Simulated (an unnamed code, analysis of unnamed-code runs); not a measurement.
# In_Li in LiF (Fm-3m): configuration coordinates and capture (+1/0)

Aim: the energy curves of two charge states of In_Li in LiF (Fm-3m) along the line between their structures, and what follows for transitions and capture. Model: a cell of 64 host atoms with 1 Li taken out and 1 In put in, both states relaxed beforehand.

Calculated with the unnamed code; plane-wave PAW DFT, PBE; two charge states of a defect supercell on the line between their minima, with what follows for optical transitions and capture.

This is a report of a sequence of runs, with most program output left out.

**1. Starting point**

The cell holds 64 atoms: 31 Li, 32 F and 1 In. Its edges and angles: a = 8.135 Å, b = 8.135 Å, c = 8.135 Å, α = 90.0°, β = 90.0°, γ = 90.0°. It derives from LiF (space group Fm-3m). Nearest the centre at fractional (0.500, 0.500, 0.500): In57 at 0.24 Å, F63 at 2.21 Å, F46 at 2.21 Å, F61 at 2.21 Å, F62 at 2.46 Å, F53 at 2.46 Å, F31 at 2.46 Å, Li44 at 2.96 Å.

The host's dielectric constants go in as inputs: 2.05 for the electrons alone, 11.08 with the ions, from a response run on this crystal (DFPT, PBE) at that run's own cell.

The cell's shortest repeat is 8.1 Å.

Found beforehand by place-levels on the two relaxed states: the level (+1/0) lies 4.45 eV above the valence top of a gap of 8.83 eV (PBE).

**2. Charge 0 at its own minimum**

This point is the zero of the line: the relaxed structure of the state that holds the electron.

The input, cc1.q0.l0/input.yaml:

```yaml
crystal:
  lattice:
    - [8.13496564, 0.0, 0.0]
    - [0.0, 8.13496564, 0.0]
    - [0.0, 0.0, 8.13496564]
  atoms:
    - { symbol: Li, position: [4.921433e-05, 0.00085913471, 0.00027770243] }
    - { symbol: Li, position: [-0.00138293644, 0.24607994844, 0.25081650578] }
    - { symbol: Li, position: [0.24771403724, 0.00217465661, 0.24796269144] }
    - { symbol: Li, position: [0.25058909363, 0.24608815763, -0.00115397477] }
    - { symbol: F, position: [0.00311436463, -0.00208303198, 0.24846678517] }
    - { symbol: F, position: [0.00313194511, 0.24741937198, 0.00336222993] }
    - { symbol: F, position: [0.24823381015, -0.00208169429, 0.00335554185] }
    - { symbol: F, position: [0.25148596456, 0.25248792582, 0.25172600746] }
    - { symbol: Li, position: [-0.00078182345, 0.00154714187, 0.50213756708] }
    - { symbol: Li, position: [-0.00130976856, 0.24963717317, 0.75163357939] }
    - { symbol: Li, position: [0.25068107332, 0.00214681702, 0.75482462024] }
    - { symbol: Li, position: [0.23194207288, 0.24479270471, 0.50448693757] }
    - { symbol: F, position: [0.00309064449, -0.00208589241, 0.75365772907] }
    - { symbol: F, position: [-0.00393177435, 0.23774678516, 0.49905700811] }
    - { symbol: F, position: [0.24574245582, 0.00225655043, 0.49941851816] }
    - { symbol: F, position: [0.24780638836, 0.24726407551, 0.75381963763] }
    - { symbol: Li, position: [-0.0007192223, 0.49904733094, -0.00048045275] }
    - { symbol: Li, position: [-0.0013672428, 0.75348686593, 0.24780966733] }
    - { symbol: Li, position: [0.23617603138, 0.49726807867, 0.23641401084] }
    - { symbol: Li, position: [0.24757675186, 0.75348871139, -0.0011234071] }
    - { symbol: F, position: [-0.00155627336, 0.50165966511, 0.24598066035] }
    - { symbol: F, position: [0.00313119744, 0.75276935575, 0.00337353277] }
    - { symbol: F, position: [0.24574767991, 0.50166425725, -0.00130963558] }
    - { symbol: F, position: [0.25335363518, 0.74740552793, 0.25359679502] }
    - { symbol: Li, position: [-0.0122985006, 0.50951288501, 0.49089694076] }
    - { symbol: Li, position: [-0.0013698652, 0.75021291139, 0.75492866157] }
    - { symbol: Li, position: [0.2317733055, 0.49686651151, 0.75642021814] }
    - { symbol: Li, position: [0.23605277838, 0.76416671701, 0.50405871641] }
    - { symbol: F, position: [-0.00394072741, 0.50196093942, 0.7637257679] }
    - { symbol: F, position: [-0.00164646124, 0.75519275439, 0.49932688658] }
    - { symbol: F, position: [0.19835459101, 0.48195258562, 0.52019738183] }
    - { symbol: F, position: [0.25121984425, 0.74956255994, 0.74888953798] }
    - { symbol: Li, position: [0.50189716041, 0.00154755816, -0.00055363231] }
    - { symbol: Li, position: [0.50425532647, 0.24477539734, 0.23217210548] }
    - { symbol: Li, position: [0.75459739676, 0.00214982843, 0.25092220286] }
    - { symbol: Li, position: [0.7513977276, 0.24962198809, -0.00108113833] }
    - { symbol: F, position: [0.49918120001, 0.00226408747, 0.24598745696] }
    - { symbol: F, position: [0.4988206745, 0.23773839553, -0.00370117622] }
    - { symbol: F, position: [0.75342372147, -0.00208945906, 0.00332913035] }
    - { symbol: F, position: [0.753596022, 0.24725969568, 0.24803429406] }
    - { symbol: Li, position: [0.49125613246, 0.01227457163, 0.49151309534] }
    - { symbol: Li, position: [0.50331093261, 0.2427274103, 0.75812328488] }
    - { symbol: Li, position: [0.75134697266, 0.00202433418, 0.75158020078] }
    - { symbol: Li, position: [0.75789063038, 0.24272266273, 0.50354944407] }
    - { symbol: F, position: [0.49887896507, 0.00445684111, 0.76341396333] }
    - { symbol: F, position: [0.51026967914, 0.22902461653, 0.51050787944] }
    - { symbol: F, position: [0.76318536487, 0.00446455963, 0.49911456509] }
    - { symbol: F, position: [0.75536712189, 0.24548269099, 0.75560564701] }
    - { symbol: Li, position: [0.49068878712, 0.50953027373, -0.01204773776] }
    - { symbol: Li, position: [0.50382114159, 0.76420711035, 0.23632061824] }
    - { symbol: Li, position: [0.75618034621, 0.49685916959, 0.2319900265] }
    - { symbol: Li, position: [0.75468868356, 0.75022508365, -0.001138257] }
    - { symbol: F, position: [0.51996285719, 0.48191281132, 0.19860326735] }
    - { symbol: F, position: [0.49908990962, 0.75519854946, -0.00139146112] }
    - { symbol: F, position: [0.76348027813, 0.50196387211, -0.00370816519] }
    - { symbol: F, position: [0.74864746585, 0.74955007721, 0.25146245045] }
    - { symbol: In, position: [0.48268625622, 0.51712004001, 0.48291555698] }
    - { symbol: Li, position: [0.50420501343, 0.76840780303, 0.75638953588] }
    - { symbol: Li, position: [0.75802129433, 0.49778145406, 0.7582548754] }
    - { symbol: Li, position: [0.75615781252, 0.76842659454, 0.5044506496] }
    - { symbol: F, position: [0.51015028636, 0.49139527826, 0.77125173348] }
    - { symbol: F, position: [0.51943791211, 0.80127112116, 0.51966590122] }
    - { symbol: F, position: [0.77100729018, 0.49136843637, 0.51041100697] }
    - { symbol: F, position: [0.75378467402, 0.75326146982, 0.75402028105] }
  host:
    repeats: [2, 2, 2]
    atoms:
      - { symbol: Li, position: [0.0, 0.0, 0.0] }
      - { symbol: Li, position: [0.0, 0.5, 0.5] }
      # ... 6 more atoms of the perfect host
basis:
  ecutwfc: 420
  xc_grid: 2
hamiltonian:
  xc: pbe
kpoints:
  mp_grid: { grid: [1, 1, 1] }
scf:
  occupations: { method: fermi_dirac, width: 0.01 }
  max_iter: 60
output:
  forces: true
  charged_corrections:
    epsilon: 2.05
    static_epsilon: 11.08
    defect_position: [0.5, 0.5, 0.5]
  eigenvalues: true
checkpoint:
  read: "../q0.relax_smeared.run"
  write: "../cc1.q0.l0.run"
  compress: false
  write_wavefunctions: false
  write_every: 100000
```

Run with:

```bash
dft run input.yaml --threads 4 --pin off --max-ram 7536MiB --backend cpu --events-out ev --progress --plain --runs-dir out
```

It took 1.9 s on 4 threads of Arm Neoverse V2, shared host; peak memory 0.67 GiB.

**3. The two energy curves**

To see how much energy the lattice takes up, both states are solved on one line of structures that joins their minima and runs past them.

Structures on the straight line R(λ) = R₀ + λ (R₁ − R₀), with the centre of mass held: λ = 0 is the minimum of charge 0, λ = 1 that of charge +1. Each run starts from a saved state.

One of them, charge +1, moment 1, at λ = -0.5:

The input cc1.qp1_M1.lm0.5/input.yaml repeats cc1.q0.l0/input.yaml but for the atoms, which stand at λ = -0.5, and these sections:

```yaml
total_charge: 1
magnetization:
  spin_polarized: true
  initial_magnetization: 1
  spin_locking: { lock_magnetization: hard }
output:
  forces: true
  charged_corrections:
    epsilon: 2.05
    static_epsilon: 11.08
    defect_position: [0.5, 0.5, 0.5]
checkpoint:
  read: "../qp1_M1.relax_smeared.run"
  write: "../cc1.qp1_M1.lm0.5.run"
  compress: false
  write_wavefunctions: false
  write_every: 100000
```

Wall time 9.4 s (4 threads); peak memory 1 GiB.

One of them, charge 0, at λ = -0.5:

The input cc1.q0.lm0.5/input.yaml has the atoms of cc1.qp1_M1.lm0.5/input.yaml; these sections differ:

```yaml
checkpoint:
  read: "../q0.relax_smeared.run"
  write: "../cc1.q0.lm0.5.run"
  compress: false
  write_wavefunctions: false
  write_every: 100000
```

Left out against it: total_charge and magnetization.

The job ended after 3.7 s (4 threads; peak memory 0.71 GiB).

Energies over each state's lowest point (eV):

| λ | Q (amu½ Å) | charge +1, moment 1 | charge 0 |
| --- | --- | --- | --- |
| -0.5 | -1.948 | 2.4703 | 0.3563 |
| -0.25 | -0.974 | 1.6726 | 0.0863 |
| 0 | 0.000 | 1.0358 | 0.0000 |
| 0.25 | 0.974 | 0.5600 | 0.0788 |
| 0.5 | 1.948 | 0.2382 | 0.2945 |
| 0.75 | 2.922 | 0.0572 | 0.6117 |
| 1 | 3.896 | 0.0000 | 0.9933 |
| 1.25 | 4.871 | 0.0529 | 1.4110 |
| 1.5 | 5.845 | 0.2115 | 1.8550 |

The 18 points took 1.8 min together, 4 s each at the median.

On a common scale the upper curve is charge +1 with an electron at the conduction bottom, so its minimum is set 4.37 eV (gap less level) over that of charge 0.

**4. The curves put together**

Each curve is fitted by a parabola E = ½ Ω² Q² through its own minimum; ħΩ is the phonon energy of the one effective mode and S = relaxation energy / ħΩ its Huang–Rhys factor.

ΔQ = 3.896 amu½ Å, ΔR = 0.788 Å, so the mode's mass is 24.5 amu. Point groups read at 0.1 Å tolerance: 3m (lower state), m-3m (upper state).

| state | ħΩ (meV) | relaxation energy (eV) | S | largest miss of the parabola (meV) |
| --- | --- | --- | --- | --- |
| charge +1, moment 1 | 24.4 | 1.036 | 42.53 | 57.7 |
| charge 0 | 22.0 | 0.993 | 45.10 | 136.0 |

The fit is rough: for the upper state it misses by up to 58 meV, the two points next to the minimum give ħΩ = 22 meV, and relaxation energy and ΔQ alone give 24 meV; for the lower state it misses by up to 136 meV, the two points next to the minimum give ħΩ = 27 meV, and relaxation energy and ΔQ alone give 23 meV.

Move from the lower to the upper state's minimum by atom:

| atom | x (Å) | y (Å) | z (Å) | size |
| --- | --- | --- | --- | --- |
| F53 | -0.175 | 0.159 | 0.225 | 0.326 |
| F31 | 0.225 | 0.159 | -0.173 | 0.325 |
| F62 | -0.170 | -0.210 | -0.170 | 0.319 |
| In57 | 0.133 | -0.120 | 0.133 | 0.223 |
| F46 | -0.096 | 0.003 | -0.096 | 0.136 |
| Li25 | 0.092 | -0.061 | 0.066 | 0.129 |
| Li49 | 0.066 | -0.061 | 0.092 | 0.129 |
| F63 | 0.009 | 0.083 | -0.095 | 0.126 |
| F61 | -0.095 | 0.082 | 0.008 | 0.126 |
| Li41 | 0.062 | -0.081 | 0.061 | 0.119 |
| F48 | -0.064 | 0.063 | -0.064 | 0.110 |
| F55 | -0.085 | 0.000 | 0.023 | 0.088 |

**5. Vertical changes of charge, corrected**

In an optical transition the ions can't follow, so only the electrons screen the change of charge; place-levels corrects the end points with that in mind.

The input, cc1.vertical.yaml:

```yaml
host:
  run: host.point.run
states: [q0.point.run, qp1_M1.point.run]
geometry_from:
  q0.point.run: q0.relax_smeared.run
  qp1_M1.point.run: qp1_M1.relax_smeared.run
  cc1.qp1_M1.l1.run: qp1_M1.relax_smeared.run
  cc1.q0.l0.run: q0.relax_smeared.run
chemical_potentials:
  Li:
    energy: -204.685469
    dataset: "<sha256 of the dataset>"
  In:
    energy: -5597.845735
    dataset: "<sha256 of the dataset>"
epsilon: 2.05
static_epsilon: 11.08
vertical:
  - { from: cc1.qp1_M1.l1.run, to: cc1.q0.l1.run, alignment: { sites: { defect_position: [0.5, 0.5, 0.5] } } }
  - { from: cc1.q0.l0.run, to: cc1.qp1_M1.l0.run, alignment: { sites: { defect_position: [0.5, 0.5, 0.5] } } }
```

Run with:

```bash
dft place-levels cc1.vertical.yaml -- --threads 4 --pin off --max-ram 7536MiB
```

Elapsed: 0.26 s, on 4 threads.

Vertical changes of charge, corrected (eV). The first two columns give the cost with the electron taken from or given to that edge; the vertical level is the first column, with its sign turned where an electron leaves. One-particle levels count from the valence top, with their correction in brackets; a star marks one that the program finds not clear of the host's bands.

| charges | cost, electron at the valence top | cost, electron at the conduction bottom | correction | one-particle level, first charge | second charge |
| --- | --- | --- | --- | --- | --- |
| +1 to 0 | 6.34 | -2.49 | 0.11 | 4.69 (-0.98) | 7.95 (+1.21) |
| 0 to +1 | -2.51 | 6.31 | 1.69 | 4.23 (-0.56) | 0.80 (-2.81) |

**6. Orbitals for the electron–phonon coupling**

The coupling needs overlaps of orbitals at neighbouring structures, which the program takes from norm-conserving runs with a tight threshold. They are made at the minimum of charge 0, the less charged state, and at four steps along the line, two short and two twice as long. The cutoff is set under the files' recommended 1320 eV to save time; its effect on the coupling is not tested here.

The input cc1.nc0/input.yaml has the atoms of cc1.q0.l0/input.yaml; these sections differ:

```yaml
crystal:
  symmetry: { detect: false }
basis:
  xc_grid: 2
  ecutwfc: 820
hamiltonian:
  xc: pbe
  pseudopotentials: { kind: nc }
scf:
  occupations: { method: fermi_dirac, width: 0.01 }
  max_iter: 120
  lower_state_search: "off"
  n_extra_bands: 67
  convergence: { dr2_threshold: "1.0e-12 eV" }
output:
  orbitals: { bands: [v30, c30], seedname: "../cc1.nc0" }
  eigenstates: { localisation: true }
checkpoint:
  write: "../cc1.nc0.run"
  compress: false
  write_wavefunctions: true
  write_every: 100000
```

Left out against it: crystal.host.

Run with:

```bash
dft run input.yaml --threads 4 --pin off --max-ram 7536MiB --backend cpu --events-out ev --progress --plain --runs-dir out
```

Elapsed: 12 s, on 4 threads; peak memory 1.1 GiB; 45 s of CPU time.

Levels next to the filling edge (bands from 0):

| spin | band | energy (eV) | occupation | spread over (atoms) |
| --- | --- | --- | --- | --- |
| both | 159 | 1.119 | 2.00 | 20.3 |
| both | 160 | 1.204 | 2.00 | 31.7 |
| both | 161 | 1.230 | 2.00 | 10.3 |
| both | 162 | 1.349 | 2.00 | 12.2 |
| both | 163 | 1.356 | 2.00 | 10.8 |
| both | 164 | 5.504 | 2.00 | 5.1 |
| both | 165 | 9.798 | 0.00 | 9.7 |
| both | 166 | 9.924 | 0.00 | 9.8 |
| both | 167 | 9.938 | 0.00 | 9.8 |
| both | 168 | 10.506 | 0.00 | 57.7 |
| both | 169 | 11.684 | 0.00 | 44.1 |

The displaced runs:

| Q (amu½ Å) | outcome | energy less the first (meV) | time |
| --- | --- | --- | --- |
| -0.2391 | converged | 3.64 | 11 s |
| -0.1196 | converged | 0.60 | 11 s |
| 0.1196 | converged | 1.78 | 11 s |
| 0.2391 | converged | 5.89 | 11 s |

**7. The coupling**

The slope of the matrix element between the defect level and the band-edge states, along the line, is the coupling that drives capture.

The input, cc1.yaml:

```yaml
reference: cc1.nc0.orbitals
displaced: [cc1.nc1.orbitals, cc1.nc2.orbitals, cc1.nc3.orbitals, cc1.nc4.orbitals]
states: [v8, c8]
```

Run with:

```bash
dft overlap-orbitals cc1.yaml
```

Wall time 0.23 s (4 threads).

W = d⟨defect|H|band⟩/dQ in eV amu⁻½ Å⁻¹, root mean square over the states named: the first spread-out states under and over the defect level, with partners within 0.06 eV, five at most; they need not be the host's band edges:

| carrier | spin | defect level | edge states | \|W\| | \|W\| with the projectors' correction | fit error | slope of the defect level (same unit) |
| --- | --- | --- | --- | --- | --- | --- | --- |
| hole | both | v1 | v3 | 6.5e-4 | 8.1e-4 | 7.0e-6 | 0.572 |
| electron | both | v1 | c4 | 0.0444 | 0.0526 | 6.1e-5 | 0.572 |

The largest couplings of the defect level to single states of the window: c1 (+4.29 eV) 0.28, c4 (+5.00 eV) 0.053, c8 (+6.81 eV) 0.035, c2 (+4.42 eV) 0.028, v5 (-4.30 eV) 0.019.

**8. Masses of the carriers**

A charged centre draws or repels the carrier, by a factor that depends on its mass.

The input, masses/input.yaml:

```yaml
crystal:
  lattice:
    - [0.0, 2.0337414092, 2.0337414092]
    - [2.0337414092, 0.0, 2.0337414092]
    - [2.0337414092, 2.0337414092, 0.0]
  atoms:
    - { symbol: Li, position: [0.0, 0.0, 0.0] }
    - { symbol: F, position: [0.5, 0.5, 0.5] }
basis:
  ecutwfc: 420
  xc_grid: 2
hamiltonian:
  xc: pbe
kpoints:
  mp_grid: { grid: [12, 12, 12] }
scf:
  occupations: { method: fixed }
  n_extra_bands: 6
  self_checks: high
output:
  eigenstates:
    kpoints:
      - [-0.067708, 0.0, 0.067708]
      - [-0.067708, 0.0097104, 0.0774184]
      - [-0.067708, -0.0097104, 0.0579976]
      - [-0.0579976, 0.0, 0.0774184]
      - [-0.0774184, 0.0, 0.0579976]
      - [-0.0579976, 0.0097104, 0.067708]
      - [-0.0774184, -0.0097104, 0.067708]
      - [0.0, 0.0, 0.0]
      - [0.0, 0.0097104, 0.0097104]
      - [0.0, -0.0097104, -0.0097104]
      - [0.0097104, 0.0, 0.0097104]
      - [-0.0097104, 0.0, -0.0097104]
      - [0.0097104, 0.0097104, 0.0]
      - [-0.0097104, -0.0097104, 0.0]
checkpoint:
  read: "../edges.run"
```

Run with:

```bash
dft run input.yaml --threads 4 --pin off --max-ram 7536MiB --backend cpu --events-out ev --progress --plain --runs-dir out
```

Run time: 0.28 s. Hardware: 4 threads; peak memory 0.24 GiB; 0.68 s of CPU time.

Second differences of the edge levels at 0.03 Å⁻¹, averaged as inverse masses over directions and degenerate bands, give 0.86 mₑ for electrons and 2.67 mₑ for holes (no spin–orbit coupling). They enter the Sommerfeld factor and the thermal velocity alone.

(Continued in part 2 of 2.)

[Logs are printed without paths, hosts, clocks, repeated set-up lines and the standing remarks that a program may print on its own settings, such as how far it seeks lower states.]

[Hosts, paths, dates, database ids (printed as entryN), source tags and the programs' standing remarks are cut or masked in the printed files.]

[For some hosts the program warned that the k-mesh of the response run may be too coarse for force constants and the static dielectric constant; such warnings are not shown here.]
